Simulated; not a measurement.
# The vacancy V_N in AlN (F-43m) at charge 0

Wanted: the geometry of V_N at charge 0 in AlN (F-43m), and the states that it brings. We take a cell of 54 host atoms with 1 N taken out.

Calculated with an electronic-structure code; plane-wave PAW DFT, r2SCAN and PBEsol; relaxation and single points of a defect supercell.

## 1. Set-up

The cell holds 53 atoms: 27 Al and 26 N. Cell: a = 9.269 Å, b = 9.269 Å, c = 9.269 Å, α = 60.0°, β = 60.0°, γ = 60.0°. It derives from AlN (space group F-43m). Nearest the centre at fractional (0.417, 0.417, 0.417): Al28 at 1.89 Å, Al32 at 1.89 Å, Al44 at 1.89 Å, Al27 at 1.89 Å, N24 at 3.09 Å, N29 at 3.09 Å, N31 at 3.09 Å, N12 at 3.09 Å.

Coordinates:

```xyz
53
Lattice="0.0000 6.5542 6.5542 6.5542 0.0000 6.5542 6.5542 6.5542 0.0000" Properties=species:S:1:pos:R:3 pbc="T T T"
Al    0.0000    0.0000    0.0000
N     1.0924    1.0924    1.0924
Al    2.1847    2.1847    0.0000
N     3.2771    3.2771    1.0924
Al    4.3695    4.3695    0.0000
N     5.4618    5.4618    1.0924
Al    2.1847    0.0000    2.1847
N     3.2771    1.0924    3.2771
Al    4.3695    2.1847    2.1847
N     5.4618    3.2771    3.2771
Al    6.5542    4.3695    2.1847
N     7.6466    5.4618    3.2771
Al    4.3695    0.0000    4.3695
N     5.4618    1.0924    5.4618
Al    6.5542    2.1847    4.3695
N     7.6466    3.2771    5.4618
Al    8.7389    4.3695    4.3695
N     9.8313    5.4618    5.4618
Al    0.0000    2.1847    2.1847
N     1.0924    3.2771    3.2771
Al    2.1847    4.3695    2.1847
N     3.2771    5.4618    3.2771
Al    4.3695    6.5542    2.1847
N     5.4618    7.6466    3.2771
Al    2.1847    2.1847    4.3695
N     3.2771    3.2771    5.4618
Al    4.3695    4.3695    4.3695
Al    6.5542    6.5542    4.3695
N     7.6466    7.6466    5.4618
Al    4.3695    2.1847    6.5542
N     5.4618    3.2771    7.6466
Al    6.5542    4.3695    6.5542
N     7.6466    5.4618    7.6466
Al    8.7389    6.5542    6.5542
N     9.8313    7.6466    7.6466
Al    0.0000    4.3695    4.3695
N     1.0924    5.4618    5.4618
Al    2.1847    6.5542    4.3695
N     3.2771    7.6466    5.4618
Al    4.3695    8.7389    4.3695
N     5.4618    9.8313    5.4618
Al    2.1847    4.3695    6.5542
N     3.2771    5.4618    7.6466
Al    4.3695    6.5542    6.5542
N     5.4618    7.6466    7.6466
Al    6.5542    8.7389    6.5542
N     7.6466    9.8313    7.6466
Al    4.3695    4.3695    8.7389
N     5.4618    5.4618    9.8313
Al    6.5542    6.5542    8.7389
N     7.6466    7.6466    9.8313
Al    8.7389    8.7389    8.7389
N     9.8313    9.8313    9.8313
```

Screening for the image-charge correction: ε∞ = 4.64, ε0 = 8.51, computed on the host (DFPT, PBEsol, on the r2SCAN cell), and a cell off the functional's own equilibrium shifts the ionic part.

The cell's shortest repeat is 9.3 Å.

The run is spin-polarised, with the moment locked to 1 μB.

## 2. Geometry, r2SCAN

Random displacements of about 0.05 Å break the site symmetry at the start, so that the relaxation can reach a distorted minimum if there is one. Forces are taken at one point at (¼, ¼, ¼). The electron count is odd, so at least one spin is unpaired; this run locks the moment at 1 μB.

File q0_M1.relax/input.yaml:

```yaml
crystal:
  lattice:
    - [0.0, 2.18472995, 2.18472995]
    - [2.18472995, 0.0, 2.18472995]
    - [2.18472995, 2.18472995, 0.0]
  atoms:
    - { symbol: Al, position: [0.0, 0.0, 0.0] }
    - { symbol: "N", position: [0.25, 0.25, 0.25] }
  supercell: [3, 3, 3]
  defects: [{ vacancy: 27 }]
basis:
  ecutwfc: 500
  xc_grid: 2
hamiltonian:
  xc: r2scan
  pseudopotentials: { kind: paw, paw: { folder: soft_1 } }
kpoints:
  mp_grid: { grid: [1, 1, 1], shift: [0.25, 0.25, 0.25] }
magnetization:
  spin_polarized: true
  initial_magnetization: 1
  spin_locking: { lock_magnetization: hard }
scf:
  occupations: { method: fixed }
  max_iter: 80
output:
  forces: true
  charged_corrections: { epsilon: 4.64, static_epsilon: 8.51 }
relax:
  f_tol: 0.02
  max_steps: 80
  random_displacement: { amplitude: 0.05, seed: 1736 }
checkpoint:
  write: "../q0_M1.relax.run"
  compress: false
  write_wavefunctions: true
  write_every: 100000
```

Command:

```sh
$ dft run input.yaml --threads 4 --pin off --max-ram 7536MiB --backend cpu --events-out ev --progress --plain --runs-dir out
```

Numbers of over 12 decimals in the logs are rounded to 6 here.

The program printed:

```text
[... repeated set-up lines and file paths are left out, and long positions are rounded to six places ...]
Warning: This run holds its total moment fixed (magnetization.spin_locking.lock_magnetization: hard) and mixes its density by anderson or broyden (scf.mixing.algorithm, typed or taken by auto). [...]
Engine: dft, x86_64-unknown-linux-gnu
Pseudopotentials: kind: paw
Pseudopotential: Al, paw, valence charge 3, recommended cutoff 500 eV (meta_gga), soft_1/Al.paw
Pseudopotential: N, paw, valence charge 5, recommended cutoff 500 eV (meta_gga), soft_1/N.paw
Functional definition: r2SCAN
  parameter k0 = 0.174
  parameter k1 = 0.065
  parameter a1 = 4.9479
  exchange = r2scan_x(k0 = k0, k1 = k1, a1 = a1)
  correlation = r2scan_c
Crystal: 53 atoms, lattice volume = 563.102 Å³
Basis set: ecut = 500 eV, 14331 PW (Γ), exchange–correlation on 144×144×144 points (8 copies of the dense FFT grid, shifted against one another)
Bands: 159, of which v1, the nominal top of the filled ones, is band 106 counted from 1 (105 counted from 0)
Symmetry: 1 space group operations
k-points: 1
Non-local potential: Al, projectors of the file, l = 0: 2, l = 1: 2, l = 2: 1
Non-local potential: N, projectors of the file, l = 0: 2, l = 1: 2, l = 2: 1
PAW form: soft (Blöchl's): semilocal exchange-correlation on the pseudo side does not see the compensation charge
PAW frozen core: Al, regenerated for the run's functional (the file was generated under x = pbe(κ = 0.804, μ = 0.219515), c = pbe(β = 0.066725))
PAW frozen core: N, regenerated for the run's functional (the file was generated under x = pbe(κ = 0.804, μ = 0.219515), c = pbe(β = 0.066725))
PAW one-centre angular grid: Al, 302 points (default); XC on 160 Gauss nodes
PAW one-centre angular grid: N, 302 points (default); XC on 160 Gauss nodes
Initial density: superposition of atomic densities (chi_scale 0.1, normalization cell, long waves kept (reshape's long-wave potential 0.18 eV rms))
Starting moments: Σ|m| = 1 μB on 53 of 53 sites
Initial wavefunctions: pseudopotential atomic-orbital guess
Functional: x = r2scan, c = r2scan; τ floored in thin density (d = 2e-4 eV/Å³)
SCF iter   1: F=—  HF=-24700.350611 eV  |F-HF|=—  |Δ(HF+E_count)|=         —  Δρ=6.70e-2 (↑6.62e-2 ↓6.70e-2)  dr2=1.25e2  dr2_τ=3.60e0  dr2_m=3.15e-2  M=1.000 μB ∫|m|=1.002 μB  β_m=1.20  ethr=3.10e-3  ⟨swp⟩=4.0  Hψ=1040  notcnv=0  defer=100
preconditioner: auto → Resta (q_TF=auto, 2.317 Å⁻¹)  ε∞=3.3  [insulator: Δε(μ)=0.318 eV  Ē_g=15.076 eV  n_scr=112 (ndim 8)  ℏωp=22.7 eV  f_vac=0.000  ε∞_Penn≈3.3]
spin=Collinear: Resta preconditioning applied to the charge; magnetization (m = ρ↑ − ρ↓) channel mixes plain (no charge-response kernel on spin).
SCF iter   2: F=—  HF=-24676.192520 eV  |F-HF|=—  |Δ(HF+E_count)|=    2.42e1  Δρ=3.44e-2 (↑3.44e-2 ↓3.42e-2)  dr2=3.30e1  dr2_τ=2.79e-1  dr2_m=4.52e-3  M=1.000 μB ∫|m|=1.108 μB  β_m=1.20  ethr=3.10e-3  ⟨swp⟩=3.0  Hψ=561  notcnv=0  defer=102  κ⁻¹=1.0e0(r=1)
SCF iter   3: F=—  HF=-24672.512197 eV  |F-HF|=—  |Δ(HF+E_count)|=    3.68e0  Δρ=1.75e-2 (↑1.75e-2 ↓1.75e-2)  dr2=4.34e0  dr2_τ=4.44e-2  dr2_m=5.81e-4  M=1.000 μB ∫|m|=1.218 μB  β_m=1.20  ethr=3.10e-3  ⟨swp⟩=3.0  Hψ=558  notcnv=0  defer=102  κ⁻¹=5.9e-2(r=2)
SCF iter   4: F=—  HF=-24672.984840 eV  |F-HF|=—  |Δ(HF+E_count)|=   4.73e-1  Δρ=1.16e-2 (↑1.16e-2 ↓1.15e-2)  dr2=1.55e0  dr2_τ=2.17e-2  dr2_m=8.15e-5  M=1.000 μB ∫|m|=1.212 μB  β_m=1.20  ethr=2.06e-3  ⟨swp⟩=2.0  Hψ=282  notcnv=0  defer=102  κ⁻¹=6.1e-3(r=3)
SCF iter   5: F=—  HF=-24673.153309 eV  |F-HF|=—  |Δ(HF+E_count)|=   1.68e-1  Δρ=1.30e-3 (↑1.29e-3 ↓1.30e-3)  dr2=2.41e-2  dr2_τ=5.88e-4  dr2_m=2.45e-4  M=1.000 μB ∫|m|=1.177 μB  β_m=1.20  ethr=7.35e-4  ⟨swp⟩=2.0  Hψ=229  notcnv=0  defer=103  κ⁻¹=6.4e-5(r=4)
SCF iter   6: F=—  HF=-24673.160035 eV  |F-HF|=—  |Δ(HF+E_count)|=   6.73e-3  Δρ=7.20e-4 (↑7.05e-4 ↓7.20e-4)  dr2=7.86e-3  dr2_τ=1.11e-4  dr2_m=6.30e-5  M=1.000 μB ∫|m|=1.167 μB  β_m=1.20  ethr=1.14e-5  ⟨swp⟩=3.0  Hψ=468  notcnv=0  defer=103  κ⁻¹=2.3e-5(r=5)
SCF iter   7: F=—  HF=-24673.161771 eV  |F-HF|=—  |Δ(HF+E_count)|=   1.74e-3  Δρ=3.17e-4 (↑3.17e-4 ↓3.12e-4)  dr2=1.82e-3  dr2_τ=1.51e-5  dr2_m=1.27e-5  M=1.000 μB ∫|m|=1.161 μB  β_m=1.20  ethr=3.73e-6  ⟨swp⟩=2.5  Hψ=435  notcnv=0  defer=103  κ⁻¹=1.1e-5(r=6)
SCF iter   8: F=—  HF=-24673.162271 eV  |F-HF|=—  |Δ(HF+E_count)|=   5.00e-4  Δρ=1.53e-4 (↑1.40e-4 ↓1.53e-4)  dr2=4.98e-4  dr2_τ=2.47e-6  dr2_m=4.81e-6  M=1.000 μB ∫|m|=1.158 μB  β_m=1.20  ethr=8.61e-7  ⟨swp⟩=2.0  Hψ=385  notcnv=0  defer=103  κ⁻¹=3.1e-6(r=7)
SCF iter   9: F=—  HF=-24673.162467 eV  |F-HF|=—  |Δ(HF+E_count)|=   1.96e-4  Δρ=6.01e-5 (↑5.55e-5 ↓6.01e-5)  dr2=6.71e-5  dr2_τ=1.10e-6  dr2_m=2.37e-6  M=1.000 μB ∫|m|=1.160 μB  β_m=1.20  ethr=2.36e-7  ⟨swp⟩=2.0  Hψ=385  notcnv=0  defer=103  κ⁻¹=7.1e-7(r=8)
SCF iter  10: F=—  HF=-24673.162518 eV  |F-HF|=—  |Δ(HF+E_count)|=   5.08e-5  Δρ=3.90e-5 (↑3.90e-5 ↓2.74e-5)  dr2=2.45e-5  dr2_τ=1.87e-7  dr2_m=1.27e-6  M=1.000 μB ∫|m|=1.160 μB  β_m=1.20  ethr=3.18e-8  ⟨swp⟩=3.0  Hψ=409  notcnv=0  defer=103  κ⁻¹=3.6e-7(r=8)
SCF iter  11: F=—  HF=-24673.162532 eV  |F-HF|=—  |Δ(HF+E_count)|=   1.37e-5  Δρ=3.03e-5 (↑3.03e-5 ↓2.06e-5)  dr2=1.84e-5  dr2_τ=1.01e-7  dr2_m=4.34e-7  M=1.000 μB ∫|m|=1.160 μB  β_m=1.20  ethr=4.74e-9  ⟨swp⟩=4.0  Hψ=907  notcnv=0  κ⁻¹=8.7e-7(r=8)
SCF iter  12: F=—  HF=-24673.162536 eV  |F-HF|=—  |Δ(HF+E_count)|=   3.96e-6  Δρ=1.93e-5 (↑1.93e-5 ↓1.59e-5)  dr2=9.79e-6  dr2_τ=3.47e-8  dr2_m=7.85e-8  M=1.000 μB ∫|m|=1.161 μB  β_m=1.20  ethr=4.74e-9  ⟨swp⟩=2.0  Hψ=875  notcnv=0  κ⁻¹=4.9e-7(r=8)
SCF iter  13: F=—  HF=-24673.162536 eV  |F-HF|=—  |Δ(HF+E_count)|=   5.70e-7  Δρ=6.66e-6 (↑6.51e-6 ↓6.66e-6)  dr2=6.67e-7  dr2_τ=7.87e-9  dr2_m=8.57e-8  M=1.000 μB ∫|m|=1.161 μB  β_m=1.20  ethr=4.64e-9  ⟨swp⟩=4.0  Hψ=748  notcnv=0  κ⁻¹=2.4e-5(r=8)
SCF iter  14: F=—  HF=-24673.162537 eV  |F-HF|=—  |Δ(HF+E_count)|=   7.76e-7  Δρ=4.84e-6 (↑4.84e-6 ↓3.54e-6)  dr2=3.77e-7  dr2_τ=2.67e-9  dr2_m=2.44e-8  M=1.000 μB ∫|m|=1.161 μB  β_m=1.20  ethr=3.16e-10  ⟨swp⟩=3.0  Hψ=696  notcnv=0  κ⁻¹=2.4e-5(r=8)
SCF iter  15: F=-24673.162537 eV  HF=-24673.162537 eV  |F-HF|=1.96e-8  |Δ(HF+E_count)|=   1.74e-7  Δρ=2.51e-6 (↑2.51e-6 ↓2.41e-6)  dr2=9.23e-8  dr2_τ=1.42e-9  dr2_m=4.29e-9  M=1.000 μB ∫|m|=1.161 μB  ethr=1.79e-10  ⟨swp⟩=3.0  Hψ=696  notcnv=0
SCF 1 converged in 15 iterations: F = -24673.162537 eV  dr2 = 9.23e-8
  greatest PAW one-centre occupation: 0.805 electrons in one spin orbital (limit 2), on the N atom at site 21 (counted from 0), in its partial waves of l = 0
[...]
relax step   6: F+E_penalty+E_count = -24674.77793691 eV  Δ(F+E_penalty+E_count) = -2.006e-3 eV  max|allowed force component| = 3.028e-2 eV/Å  Δτ_max = 0.0074 Å  (9 SCF iters, accepted)
SCF iter   1: F=—  HF=-24674.778827 eV  |F-HF|=—  |Δ(HF+E_count)|=         —  Δρ=2.27e-4 (↑2.27e-4 ↓1.27e-4)  dr2=7.49e-4  dr2_τ=3.03e-4  dr2_m=5.35e-5  M=1.000 μB ∫|m|=1.196 μB  β_m=1.20  ethr=2.75e-6  ⟨swp⟩=5.0  Hψ=635  notcnv=0  defer=103
SCF iter   2: F=—  HF=-24674.779068 eV  |F-HF|=—  |Δ(HF+E_count)|=   2.41e-4  Δρ=1.69e-4 (↑1.69e-4 ↓1.10e-4)  dr2=7.44e-4  dr2_τ=9.06e-7  dr2_m=8.71e-6  M=1.000 μB ∫|m|=1.196 μB  β_m=1.20  ethr=3.55e-7  ⟨swp⟩=2.0  Hψ=497  notcnv=0  defer=101  κ⁻¹=1.0e0(r=1)
SCF iter   3: F=—  HF=-24674.778986 eV  |F-HF|=—  |Δ(HF+E_count)|=   8.18e-5  Δρ=1.21e-4 (↑1.21e-4 ↓1.02e-4)  dr2=4.99e-4  dr2_τ=5.47e-7  dr2_m=9.12e-7  M=1.000 μB ∫|m|=1.196 μB  β_m=1.20  ethr=3.53e-7  ⟨swp⟩=2.0  Hψ=381  notcnv=0  defer=97  κ⁻¹=8.9e-2(r=2)
SCF iter   4: F=—  HF=-24674.778897 eV  |F-HF|=—  |Δ(HF+E_count)|=   8.97e-5  Δρ=4.86e-5 (↑4.56e-5 ↓4.86e-5)  dr2=3.07e-5  dr2_τ=2.52e-7  dr2_m=6.10e-6  M=1.000 μB ∫|m|=1.197 μB  β_m=1.20  ethr=2.37e-7  ⟨swp⟩=2.0  Hψ=384  notcnv=0  defer=99  κ⁻¹=7.5e-3(r=3)
SCF iter   5: F=—  HF=-24674.778744 eV  |F-HF|=—  |Δ(HF+E_count)|=   1.52e-4  Δρ=2.06e-5 (↑1.90e-5 ↓2.06e-5)  dr2=1.16e-5  dr2_τ=4.36e-8  dr2_m=1.20e-7  M=1.000 μB ∫|m|=1.196 μB  β_m=1.20  ethr=1.45e-8  ⟨swp⟩=3.0  Hψ=478  notcnv=0  defer=98  κ⁻¹=1.4e-3(r=4)
SCF iter   6: F=—  HF=-24674.778745 eV  |F-HF|=—  |Δ(HF+E_count)|=   1.02e-6  Δρ=6.76e-6 (↑6.74e-6 ↓6.76e-6)  dr2=8.09e-7  dr2_τ=7.57e-9  dr2_m=2.80e-8  M=1.000 μB ∫|m|=1.196 μB  β_m=1.20  ethr=5.50e-9  ⟨swp⟩=2.0  Hψ=381  notcnv=0  defer=99  κ⁻¹=2.5e-4(r=5)
SCF iter   7: F=—  HF=-24674.778746 eV  |F-HF|=—  |Δ(HF+E_count)|=   2.64e-7  Δρ=4.03e-6 (↑4.03e-6 ↓3.62e-6)  dr2=2.40e-7  dr2_τ=1.77e-9  dr2_m=3.72e-9  M=1.000 μB ∫|m|=1.196 μB  β_m=1.20  ethr=3.84e-10  ⟨swp⟩=2.0  Hψ=381  notcnv=0  defer=99  κ⁻¹=2.0e-4(r=6)
SCF iter   8: F=—  HF=-24674.778746 eV  |F-HF|=—  |Δ(HF+E_count)|=   1.22e-7  Δρ=1.72e-6 (↑1.72e-6 ↓1.68e-6)  dr2=5.65e-8  dr2_τ=3.50e-10  dr2_m=1.25e-9  M=1.000 μB ∫|m|=1.196 μB  β_m=1.20  ethr=4.74e-11  ⟨swp⟩=4.0  Hψ=749  notcnv=0  κ⁻¹=2.1e-5(r=7)
SCF iter   9: F=-24674.778746 eV  HF=-24674.778746 eV  |F-HF|=2.50e-9  |Δ(HF+E_count)|=   3.23e-8  Δρ=5.94e-7 (↑5.94e-7 ↓5.85e-7)  dr2=7.42e-9  dr2_τ=5.09e-11  dr2_m=1.31e-10  M=1.000 μB ∫|m|=1.196 μB  ethr=2.68e-11  ⟨swp⟩=3.0  Hψ=696  notcnv=0
SCF 7 converged in 9 iterations: F = -24674.778746 eV  dr2 = 7.42e-9
relax step   7: F+E_penalty+E_count = -24674.77874585 eV  Δ(F+E_penalty+E_count) = -8.089e-4 eV  max|allowed force component| = 1.487e-2 eV/Å  Δτ_max = 0.0055 Å  (9 SCF iters, accepted)
NSCF: frozen V_eff on 1 k-points
the band table was solved once a step of the walk had ended and its energy, with any forces and stress, was formed, with the checks that follow a solve (1874 applications of the Hamiltonian). They found nothing against the state; [...]
iter 1 solved again at ethr=3.51e-12 eV; its pass at ethr=3.10e-3 eV (dr2=7.41e-9 eV) is discarded
SCF iter   1: F=—  HF=-24674.778746 eV  |F-HF|=—  |Δ(HF+E_count)|=         —  Δρ=5.94e-7 (↑5.94e-7 ↓5.84e-7)  dr2=7.40e-9  dr2_τ=5.08e-11  dr2_m=1.31e-10  M=1.000 μB ∫|m|=1.196 μB  β_m=1.20  ethr=3.51e-12  ⟨swp⟩=1.0  Hψ=884  notcnv=0
SCF iter   2: F=-24674.778746 eV  HF=-24674.778746 eV  |F-HF|=1.08e-9  |Δ(HF+E_count)|=   2.69e-9  Δρ=4.39e-7 (↑4.39e-7 ↓4.24e-7)  dr2=4.70e-9  dr2_τ=2.11e-11  dr2_m=1.62e-11  M=1.000 μB ∫|m|=1.196 μB  ethr=3.51e-12  ⟨swp⟩=3.0  Hψ=539  notcnv=0
SCF 8 converged in 2 iterations: F = -24674.778746 eV  dr2 = 4.70e-9
NSCF: frozen V_eff on 1 k-points
the band table was solved once a step of the walk had ended and its energy, with any forces and stress, was formed, with the checks that follow a solve (1268 applications of the Hamiltonian). They found nothing against the state; [...]
SCF converged after 2 iterations
Stability not checked: this state was not tested for a lower state beside it, because the mixer in use, unlike msr1, does not test its closes by its own steps (another_mixer; see scf.mixing.algorithm and scf.lower_state_search)
Magnetization: 1.0000 μB (106.0000 up, 105.0000 down)
Absolute magnetization: 1.2031 μB (∫|ρ↑−ρ↓|, with the PAW one-centre terms)
Spin contamination: 0.0180 ħ² per cell (⟨S²⟩ above its minimum at these occupations)
Per-site moments (μB) at R_I (Å): [(0.000627694, 0.778750), (0.000371968, 0.778659), (0.0012057, 0.778000), [... 50 left out ...]
Free energy (F): -24674.778746 eV
Harris-Foulkes:  -24674.778746 eV  (|F-HF|=1.08e-9)
Internal energy: -24674.778746 eV  (E = F + TS)
E sigma→0 (E₀):  -24674.778746 eV
Fermi energy:    10.069071 (↑ 10.069071, ↓ 6.913041) eV
--- Per-component energies (eV) ---
  E_band       = 294.699584
  E_kinetic    = 4127.851206
  E_local      = -5696.274378  (includes V_loc(G=0)·N_el)
  E_nonlocal   = 1141.379615
  E_hartree    = 2146.608210
  E_xc         = -2536.542226
  E_vxc        = -3093.041340  (∫ρ·V_xc dr)
  E_paw        = -16204.376902  (= ΣΔE_a)
  E_vpaw       = -642.954507  (= ΣTr[D̂ρ^β])
  E_aug_tail   = -0.000176  (compensation charges beyond the density's cutoff)
  E_vtau       = 164.522728  (kinetic-family band-sum trace: ∫τ·v_τ [+ j·A + Jᵃ·Aᵃ] dr)
  E_ewald      = -7651.032490
  E_core_change = -2.391603  (= ΣΔE_core)
  E_smearing   = -0.000000  (= −TS)
  E_closure    = 0.000000  (closes the sum)
  Σ components = -24674.778746   (vs F -24674.778746, Δ=0.00e0)
--- Forces (eV/Å), atoms counted from 1 ---
  atom   1  Al    -0.00602561     0.00353995    -0.00281429
  atom   2  N      0.00459048     0.00048083     0.00383456
  [... 9 atoms left out ...]
  atom  12  N      0.00732938     0.00491512    -0.00981202
  [... 3 atoms left out ...]
  atom  16  N      0.00131322    -0.01313541     0.00462002
  [... 10 atoms left out ...]
  atom  27  Al     0.00576262    -0.00188194    -0.00494370
  atom  28  Al     0.01479717    -0.01403821     0.00609825
  atom  29  N      0.00176794     0.01018028     0.00238934
  [... 1 atom left out ...]
  atom  31  N     -0.00292927    -0.00147477    -0.00285133
  atom  32  Al     0.01306136     0.00181961    -0.00540352
  atom  33  N      0.00808918    -0.00240022     0.00526212
  [... 10 atoms left out ...]
  atom  44  Al    -0.00554330     0.00974814     0.00798445
  atom  45  N      0.00545320    -0.00427373    -0.00701300
  [... 8 atoms left out ...]
  max |Σ_I F_I| component: 4.00e-3 eV/Å
--- Band table (eV) ---
  k-point 0 ↑: bands = ["-9.0066", "-8.2821", "-7.9186", "-7.8852", [... 151 left out ...] "17.7070", "18.0957", "18.1911", "18.2018"]
  k-point 0 ↓: bands = ["-8.9892", "-8.2635", "-7.8940", "-7.8672", [... 151 left out ...] "17.7513", "18.1955", "18.2212", "18.2447"]
--- Relaxed structure (7 steps of the walk, 7 accepted, 0 SCFs on fresh bases) ---
  F+E_penalty+E_count = -24674.77874585 eV   max|allowed force component| = 1.487e-2 eV/Å
  atoms:
    - { symbol: Al, position: [-0.000409, 0.000449, -0.000314] }
    - { symbol: N, position: [0.083174, 0.084025, 0.083356] }
    [... 9 atoms left out ...]
    - { symbol: N, position: [0.081580, 0.416581, 0.750556] }
    [... 3 atoms left out ...]
    - { symbol: N, position: [0.081590, 0.751237, 0.415925] }
    [... 10 atoms left out ...]
    - { symbol: Al, position: [0.344175, 0.327094, 0.326378] }
    - { symbol: Al, position: [0.330622, 0.344537, 0.665501] }
    - { symbol: N, position: [0.419052, 0.417150, 0.752762] }
    [... 1 atom left out ...]
    - { symbol: N, position: [0.416047, 0.747382, 0.088810] }
    - { symbol: Al, position: [0.330639, 0.666068, 0.343918] }
    - { symbol: N, position: [0.419102, 0.753472, 0.416387] }
    [... 10 atoms left out ...]
    - { symbol: Al, position: [0.662635, 0.330506, 0.329794] }
    - { symbol: N, position: [0.747204, 0.416121, 0.415374] }
    [... 8 atoms left out ...]
```

Elapsed: 3.1 min, on 4 threads of Intel Xeon Platinum 8259CL at 2.50GHz (Skylake/Cascade Lake), shared host; peak memory 1.8 GiB; 11 min of CPU time.

The steps of the relaxation:

| step | energy less that of the first step (eV) | largest force component (eV/Å) |
| --- | --- | --- |
| 1 | 0.0000 | 1.7702 |
| 2 | -1.1452 | 1.1370 |
| 3 | -1.4180 | 1.1046 |
| 4 | -1.6040 | 0.1321 |
| 5 | -1.6134 | 0.0648 |
| 6 | -1.6154 | 0.0303 |
| 7 | -1.6162 | 0.0149 |

The atoms that moved most (Å, from the sites as typed, ahead of the random displacement, the mean shift of all atoms taken out):

```
atom      dx      dy      dz  length
Al27  -0.089   0.025   0.025   0.095
Al32   0.063   0.051  -0.027   0.086
Al28   0.064  -0.026   0.050   0.085
Al44  -0.044  -0.050  -0.050   0.084
 N10  -0.025   0.028   0.028   0.046
 N24   0.017  -0.027   0.031   0.044
 N31   0.017   0.031  -0.027   0.044
 N45  -0.014  -0.028  -0.027   0.041
```

The largest force component ends at 0.0149 eV/Å, within the tolerance of 0.02 eV/Å. The energy fell by 1.62 eV, counted from the randomly displaced start.

Neighbours of the ideal centre at the end:

| atom | distance (Å) |
| --- | --- |
| Al44 | 1.863 |
| Al28 | 1.885 |
| Al32 | 1.889 |
| Al27 | 1.912 |
| N24 | 3.046 |
| N10 | 3.047 |
| N31 | 3.052 |
| N45 | 3.055 |
| N12 | 3.100 |
| N16 | 3.104 |
| N39 | 3.104 |
| N43 | 3.107 |

(Continued in part 2 of 2.)

[Logs are printed without paths, hosts, clocks, repeated set-up lines and the standing remarks that a program may print on its own settings, such as how far it seeks lower states.]

[Hosts, paths, dates, database ids (printed as entryN), source tags and the programs' standing remarks are cut or masked in the printed files.]

[A defect's name tells the site on which it was built; relaxed atoms can leave that site.]

[For some hosts the program warned that the k-mesh of the response run may be too coarse for force constants and the static dielectric constant; such warnings are not shown here.]
